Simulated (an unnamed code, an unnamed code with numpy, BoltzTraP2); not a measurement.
# Carriers in GaP, part 3 of 3

Wanted: the gap, valleys, effective masses and constant-relaxation-time transport of GaP.

unnamed code; DFT LDA, scalar-relativistic, plane waves, PAW.

So far, gap (eV): step 7 (curvature at the band edges) 1.44. Also hole density-of-states mass at 300 K (m_e): step 8 (transport from the interpolated bands) 1.25.

### Step 9. The same bands in BoltzTraP2 (continued)

Resolved: 1.6 or more steps of the interpolation mesh to the thermal or Fermi wavevector, and some 400 points in the thermal shell; interpolated between the rows of .condtens and .halltens to the stated doping; x, y and z agree. Transport, by row:

```
T (K)  doping (cm^-3, + holes)  mu - E_VBM (eV)  S x (uV/K)  sigma/tau x (1/(Ω m s))  kappa_e/tau x (W/(m K s))  R_H xyz, B along z (cm³/C)  resolved by the mesh
  250                 -1.00e21            1.653       -37.1                  7.80e19                    4.79e14                    -0.00509                    no
  250                 -3.00e20            1.543       -87.5                  2.42e19                    1.43e14                     -0.0179                    no
  250                 -1.00e20            1.487      -150.7                  8.45e18                    4.42e13                     -0.0531                    no
  250                 -3.00e19            1.446      -233.6                  2.53e18                    1.35e13                       -0.18                    no
  250                 -1.00e19            1.418      -321.6                  8.45e17                    4.37e12                      -0.546                    no
  250                 -1.00e18            1.366      -518.1                  8.40e16                    4.25e11                       -5.52                    no
  250                  1.00e18           0.0705       529.2                  6.74e16                    3.23e11                        6.04                    no
  250                  1.00e19           0.0186       333.8                  6.82e17                    3.20e12                       0.611                    no
  250                  3.00e19          -0.0099       243.9                  2.10e18                    9.42e12                       0.207                    no
  250                  1.00e20          -0.0504         143                  7.45e18                    3.27e13                      0.0625                    no
  250                  3.00e20          -0.1128        76.6                  2.08e19                    1.20e14                      0.0176                    no
  250                  1.00e21          -0.2514        30.2                  6.20e19                    3.94e14                     0.00502                    no
  500                 -1.00e21            1.645       -92.6                  7.87e19                    9.10e14                    -0.00495                    no
  500                 -3.00e20            1.525      -159.1                  2.42e19                    2.62e14                     -0.0172                    no
  500                 -1.00e20            1.455      -237.2                  8.19e18                    8.56e13                     -0.0525                   yes
  500                 -3.00e19            1.393      -333.8                  2.47e18                    2.55e13                      -0.176                   yes
  500                 -1.00e19            1.343      -426.3                  8.25e17                    8.47e12                      -0.529                   yes
  500                 -1.00e18            1.243      -623.6                  8.25e16                    8.43e11                        -5.3                   yes
  500                  1.00e18           0.1911       607.3                  7.04e16                    6.01e11                        5.89                   yes
  500                  1.00e19           0.0904       409.3                  7.05e17                    6.06e12                       0.588                   yes
  500                  3.00e19           0.0399       315.4                  2.12e18                    1.84e13                       0.196                   yes
  500                  1.00e20          -0.0228       214.8                  7.06e18                    6.39e13                      0.0578                   yes
  500                  3.00e20          -0.1002       132.2                  2.08e19                    2.05e14                      0.0182                    no
  500                  1.00e21          -0.2456        67.2                  6.33e19                    7.31e14                     0.00503                   yes
  750                 -1.00e21            1.629        -131                  7.88e19                    1.29e15                    -0.00487                   yes
  750                 -3.00e20            1.496      -210.4                  2.40e19                    3.80e14                     -0.0168                   yes
  750                 -1.00e20            1.406      -295.6                  8.06e18                    1.26e14                     -0.0512                   yes
  750                 -3.00e19            1.322      -395.6                  2.43e18                    3.75e13                      -0.171                   yes
  750                 -1.00e19            1.249      -489.1                  8.10e17                    1.25e13                      -0.515                   yes
  750                 -1.00e18            1.099      -686.9                  8.10e16                    1.24e12                       -5.15                   yes
  750                  1.00e18            0.329       655.4                  6.88e16                    8.96e11                        5.64                   yes
  750                  1.00e19            0.179       457.3                  6.88e17                    9.01e12                       0.563                   yes
  750                  3.00e19           0.1054       363.2                  2.06e18                    2.72e13                       0.187                   yes
  750                  1.00e20           0.0187       261.9                  6.84e18                    9.26e13                      0.0555                   yes
  750                  3.00e20          -0.0772       174.8                  2.01e19                    2.89e14                      0.0179                    no
  750                  1.00e21          -0.2348        97.7                  6.28e19                    1.02e15                       0.005                   yes
```

### Step 10. Transport again, with the gap or the interpolation changed

A gap that is too small overstates the minority carriers when hot, so the conduction bands are shifted up rigidly.

This step: DFT LDA, scalar-relativistic, plane waves, PAW (unnamed code with numpy post-processing).

This step gave:

```yaml
gap_used: 2.255 eV
```

Mean of the diagonal. Seebeck coefficient against n-type doping:

```
n-type doping (cm^-3)  300 K (μV/K)  600 K (μV/K)  900 K (μV/K)
               1.0e17          -743          -851          -914
               1.0e18          -545          -653          -716
               3.0e18          -451          -558          -622
               1.0e19          -349          -455          -518
               3.0e19          -259          -362          -424
               1.0e20          -171          -264          -323
               3.0e20          -106          -182          -236
               1.0e21           -58          -109          -150
```

Mean of the diagonal. The Seebeck coefficient by p-type doping:

```
p-type doping (cm^-3)  300 K (μV/K)  600 K (μV/K)  900 K (μV/K)
               1.0e17           748           828           877
               1.0e18           550           629           678
               3.0e18           455           534           584
               1.0e19           353           431           480
               3.0e19           261           337           386
               1.0e20           165           236           284
               3.0e20          85.8           150           196
               1.0e21          41.3            80           114
```

Settings: bands on 20×20×20 points, 1607 star functions (5 a point), sums on 120×120×120; conduction bands shifted by 0.82 eV, to a gap of 2.25 eV (a typed value near the measured gaps).

For p-type 1e18 cm⁻³ at 900 K the Seebeck coefficient goes from 677 to 678 µV/K.

### Step 11. What came out

```yaml
gap: 1.438 eV, indirect
valence_band_maximum: Γ
conduction_band_minimum: Γ–X at 0.85
electron_masses_m: 0.224, 0.224, 1.06
electron_valleys: 6
hole_masses_along_100_from_the_top_branch_down_m: 0.316, 0.316, 0.0933
hole_masses_along_111_from_the_top_branch_down_m: 0.848, 0.848, 0.0716
seebeck_coefficient_at_300_k_n_type_1e19_cm_minus3_x_y_z: -349, -349, -349 µV/K
seebeck_coefficient_at_300_k_p_type_1e19_cm_minus3_x_y_z: 353, 353, 353 µV/K
```

What this shows: GaP has an indirect gap of 1.44 eV at this level, from Γ to Γ–X at 0.85, with conductivity masses of 0.30 mₑ (from the curvature) for electrons and 0.41 mₑ (thermal average) for holes. The conduction valley is strongly anisotropic: its heaviest mass is 4.7 times its lightest. A second conduction valley lies only 0.062 eV higher, within a few kT at 300 K, so it holds a share of the electrons that grows with its mass, and the mass of the lowest valley alone does not describe them. The valence top is 3-fold degenerate, so holes have several branches whose masses depend on direction. Spin–orbit coupling, left out here, would split a branch off, which lowers the hole density of states and the p-type Seebeck coefficient. At 1e20 cm⁻³ and 300 K the power factor over τ is larger for electrons, by a factor of 1.2; equal relaxation times are assumed, which favours heavy bands. Between 1e17 and 1e18 cm⁻³ the Seebeck coefficient of holes falls by 198 µV/K, the (k/e) ln 10 = 198 µV/K a decade of a non-degenerate gas. The Lorenz number goes from 1.86 there (1.86 for one parabolic band at constant τ) to 2.39 at 1e21 cm⁻³, near the degenerate limit of 2.44, in 1e-8 V²/K². Semilocal functionals usually give gaps that are too small, and light masses that are too light along with them. Spin–orbit coupling is left out, which can shift and split bands of the heavier elements. The cell is held at the given size, where this functional leaves a pressure of -2.7 GPa; gaps, masses and elastic constants belong to that cell.

Measured cost of this study's runs, whether or not they are used above (LDA, GaP, 2 atoms), all on 4 threads of Arm Neoverse V1, shared host:

| program | run | k-mesh | cutoff | dense mesh | wall time |
| --- | --- | --- | --- | --- | --- |
| unnamed code | SCF | 8×8×8 | 420 eV | – | 0.86 s |
| unnamed code | SCF, dense-mesh levels and bands, from a saved state | 8×8×8 | 420 eV | 20×20×20 | 3.9 s |
| BoltzTraP2 | BoltzTraP2 interpolation and integration | – | – | 20×20×20 | 7 s |

[Launcher and loader lines and one remark on files are left out of these logs.]

[Logs are printed without paths, hosts, clocks, repeated set-up lines and the standing remarks that a program may print on its own settings, such as how far it seeks lower states.]

[Hosts, paths, dates, database ids (printed as entryN), source tags and the programs' standing remarks are cut or masked in the printed files.]
